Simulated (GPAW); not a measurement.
# LiGeN: Miller's rule for χ⁽²⁾_zzz at a near-infrared pump, and the coherence length of second-harmonic generation

## Problem

A frequency doubler is designed from the nonlinear coefficient at the pump wavelength, whereas a calculated or tabulated $\chi^{(2)}$ may belong to another frequency. Miller's rule carries the value across using only the linear dielectric function. The same function fixes the coherence length, the distance over which the harmonic grows before it begins to return energy to the pump.

The crystal is LiGeN in the polar hexagonal space group $P6_3mc$, treated here as a hypothetical compound whose structure comes from a database relaxation. Pump and harmonic are both polarised along the polar axis $z$, so the light travels perpendicular to that axis.

| quantity | symbol | value | unit | origin |
| --- | --- | --- | --- | --- |
| k-point mesh, second-harmonic calculation | $\mathbf{k}$ | 10×10×4 | – | setting of the run |
| k-point mesh, linear response | $\mathbf{k}'$ | 10×10×4 | – | setting of the run |
| broadening in the second-harmonic sum | $\eta$ | 0.1 | eV | setting of the run |
| bands in that sum | $N_b$ | 32 | – | setting of the run |
| origin of the cell | $\text{cell}$ | relaxed in a database (semilocal DFT) | – | structure |
| least direct gap on the mesh | $E_g^{dir}$ | 2.404 | eV | computed [1] |
| low pump photon energy | $E_0$ | 0.0500 | eV | computed [2] |
| χ⁽²⁾_zzz there | $\chi^{(2)}(E_0)$ | 83.79 | pm/V | computed [2] |
| pump photon energy | $E$ | 0.7937 | eV | chosen condition |
| ε₁ at 2E₀, component zz, without local fields | $\varepsilon_{zz}(2E₀)$ | 7.285 | – | computed [3] |
| ε₁ at E₀, component zz, without local fields | $\varepsilon_{zz}(E₀)$ | 7.282 | – | computed [3] |
| ε₁ at 2E, component zz, without local fields | $\varepsilon_{zz}(2E)$ | 8.297 | – | computed [3] |
| ε₁ at E, component zz, without local fields | $\varepsilon_{zz}(E)$ | 7.492 | – | computed [3] |

[1] Computed: GPAW 26.7.0, DFT, LDA, plane-wave PAW (GPAW data sets), scalar-relativistic, bands on a dense mesh at fixed density.

[2] Computed: GPAW 26.7.0, DFT, LDA, plane-wave PAW (GPAW data sets), scalar-relativistic, independent-particle second-harmonic generation.

[3] Computed: GPAW 26.7.0, DFT, LDA, plane-wave PAW (GPAW data sets), scalar-relativistic, linear-response TDDFT, optical limit.

Constants: $hc$ = 1239.8 eV nm.

The low pump energy $E_0$ stands for the low-frequency limit of the electronic response. In a real crystal, lattice vibrations would also contribute in that far-infrared region.

The two meshes in the table have the same divisions but not the same points. The second-harmonic sum uses a shifted mesh; the linear response and the least direct gap belong to an unshifted one. The linear response also includes a few more empty bands.

1. Derive Miller's rule from an anharmonic oscillator.
2. Find Miller's $\Delta$ at $E_0$, and from it $\chi^{(2)}_{zzz}$, its enhancement and the coefficient $d$ at the pump energy $E$.
3. Find the coherence length for these polarisations.
4. Compare the prediction with a sum over states at the pump energy and account for the difference.

## Solution

### An oscillator with a lopsided spring

Let $N$ electrons per volume, each of charge $-e$ and mass $m$, obey

$$\ddot x+\omega_0^2x+ax^2=-\frac{e\mathcal E(t)}{m},\qquad \mathcal E(t)=\mathcal E_\omega\cos\omega t .$$

This replaces all interband transitions by one resonance, neglects damping, and takes the driving field to be the macroscopic field. The term $ax^2$ is treated as small. With $D(\omega)=\omega_0^2-\omega^2$, the first-order amplitude and the linear susceptibility are

$$x_\omega=-\frac{e\mathcal E_\omega}{mD(\omega)},\qquad \chi^{(1)}(\omega)=\frac{Ne^2}{\varepsilon_0mD(\omega)} .$$

The square of this motion contains a part at $2\omega$, which drives the oscillator again:

$$x_{2\omega}=-\frac{a\,x_\omega^2}{2D(2\omega)} .$$

The polarisation amplitude is $-Nex_{2\omega}=\tfrac12\varepsilon_0\chi^{(2)}\mathcal E_\omega^2$, hence

$$\chi^{(2)}=\frac{Nae^3}{\varepsilon_0m^2D(2\omega)D(\omega)^2}
=\Delta\,\chi^{(1)}(2\omega)\,[\chi^{(1)}(\omega)]^2,\qquad
\Delta=\frac{\varepsilon_0^2ma}{N^2e^3}.$$

All the frequency dependence has moved into the linear susceptibilities. For the crystal, $\chi^{(1)}=\varepsilon_{zz}-1$ in each factor. The usual coefficient is $d=\chi^{(2)}/2$.

### From low frequency to the pump

The product of linear susceptibilities at low energy is

$$P_0=(7.285-1)(7.282-1)(7.282-1)=248.0 .$$

It is dimensionless, so $\Delta$ has the unit of $\chi^{(2)}$:

$$\Delta=\frac{83.79\ \text{pm/V}}{248.0}=0.3379\ \text{pm/V}.$$

At the pump energy the product becomes

$$P=(8.297-1)(7.492-1)(7.492-1)=307.5 ,$$

which gives

$$\chi^{(2)}_{zzz}(E)=0.3379\ \text{pm/V}\times307.5=103.9\ \text{pm/V},$$

$$\frac{P}{P_0}=\frac{307.5}{248.0}=1.240,\qquad d=\frac{103.9\ \text{pm/V}}{2}=52.0\ \text{pm/V}.$$

Most of the growth comes from the harmonic factor, which rises by about sixteen per cent; each pump factor rises by about three. The oscillator explains this: far below resonance the correction to $1/D$ grows as the square of the frequency, which alone makes it four times larger at $2\omega$ than at $\omega$; the approach to resonance raises this ratio somewhat further.

The sign of $\chi^{(2)}_{zzz}$ reverses with the chosen direction of $z$. The enhancement does not.

### The slip between harmonic and source

The nonlinear polarisation travels with twice the pump's wave number, while the free harmonic travels with its own. With $\lambda$ the pump wavelength in vacuum,

$$\Delta k=\frac{4\pi}{\lambda}(n_{2\omega}-n_\omega),\qquad
l_c=\frac{\pi}{|\Delta k|}=\frac{\lambda}{4|n_{2\omega}-n_\omega|}.$$

The harmonic photon energy, about 1.6 eV, lies below the least direct gap of 2.404 eV, so direct transitions do not absorb it. It does lie above the smaller indirect gap of the same calculation, so weak phonon-assisted absorption is possible. That is neglected here, and $n=\sqrt{\varepsilon_{zz}}$:

$$\lambda=\frac{1239.8\ \text{eV nm}}{0.7937\ \text{eV}}=1562\ \text{nm},$$

$$n_{2\omega}=\sqrt{8.297}=2.880,\qquad n_\omega=\sqrt{7.492}=2.737 .$$

The difference is 0.1430, so

$$l_c=\frac{1562\ \text{nm}}{4\times0.1430}\times\frac{1\ \mu\text{m}}{1000\ \text{nm}}=2.7\ \mu\text{m}.$$

### How well one oscillator stands in for the bands

| quantity | this estimate | held against | unit | estimate less reference |
| --- | --- | --- | --- | --- |
| χ⁽²⁾ at the pump, against the sum over states at that frequency | 103.9 | 119.6 (a) | pm/V | −15.7 (−13.1 %) |
| enhancement over the low-frequency value | 1.240 | 1.427 (a) | – | −0.187 (−13.1 %) |

(a) Full calculation, as in [2].

The reference is a fuller calculation, an independent-particle sum over states in the local-density approximation (LDA), and not a measurement. Miller's rule falls 13.1 % below it. The two rows are one test: the rule was anchored to the low-frequency value of the same calculation, so only the growth with frequency is being predicted. It is not a test of the rule alone, however. The predicted growth comes from the unshifted mesh and the growth it is held against from the shifted one, so part of the 13.1 % may be a difference of sampling. A linear response on the shifted mesh, which would remove that difference, was not calculated.

One likely cause, lying in the rule itself, can be argued from the linear data. If all the linear strength sat at the direct gap, the harmonic factor would rise by roughly three quarters, not by sixteen per cent. The linear response is therefore governed by transitions well above the gap. The second-harmonic response is expected to give more weight to the lowest transitions, whose two-photon denominators shrink fastest as $2E$ approaches the direct gap. A single $\Delta$ cannot follow that change of weight, which would make the estimate low, as it is. How much of the shortfall this explains remains open, because the sampling of those same lowest transitions also depends on where the mesh points fall.

Broadening matters little on the linear side. The linear response used 0.2 eV. For a transition detuned by $\delta$, a broadening $\eta$ changes the real part of the response from $1/\delta$ to $\delta/(\delta^2+\eta^2)$, a relative loss of about $(\eta/\delta)^2$. Even at the direct gap this is only about six per cent for the linear response at $2E$, and it is much less for the higher transitions that dominate there.

The rule should fail more severely as the harmonic nears the direct gap, where individual transitions and absorption take over.

### Use in a doubler

Miller's rule thus gives a growth of about a quarter between low frequency and this pump. The harmonic intensity varies as $d^2$, so the shortfall of 13.1 % in $\chi^{(2)}$, however it divides between the rule and the unlike meshes, makes the predicted conversion about a quarter lower than the sum over states implies. That is acceptable for deciding whether a material deserves further study, but not for specifying an efficiency. Both calculations also share the LDA's too-small gap, which makes $\chi^{(2)}$ and its dispersion too large, and neither was repeated on a denser $\mathbf k$ mesh, although $\chi^{(2)}$ converges slowly with it.

First-order quasi-phase matching would reverse the polar axis after every coherence length, giving a period of $2l_c$, between 5 and 6 µm. This length depends on a small difference of indices: an error of one per cent in one index alone changes it by about a fifth. Since the LDA exaggerates the dispersion, the true length is more likely to be longer than shorter.

A grating one millimetre long would contain roughly 400 domains. A relative period error $\epsilon$ over $M$ domains builds up a phase error of about $M\pi\epsilon$, and the output vanishes when this reaches $2\pi$. The period must therefore be right to well within half a per cent. The computed coherence length can set the range of a first series of trial gratings; the final period needs measured indices.

Wall times in the study that this comes from, which may hold more runs than are used here (GPAW, LDA, LiGeN, 6 atoms, cutoff 450 eV), all on 1 thread of Arm Neoverse V2, shared host:

| run | k-mesh | local-field cutoff | wall time |
| --- | --- | --- | --- |
| SCF | 9×9×3 | – | 10 s |
| states at fixed density | 10×10×4 | – | 52 s |
| dielectric function | 10×10×4 | 30 eV | 6.6 s |
| states and momentum matrix elements | 10×10×4 | – | 2.8 min |
| second-harmonic response | 10×10×4 | – | 77 s |

Each time is that of one step. Some steps read the files of earlier runs, which need not all be listed here.

[Starting structures of one or more of these runs were taken from the Materials Project.]
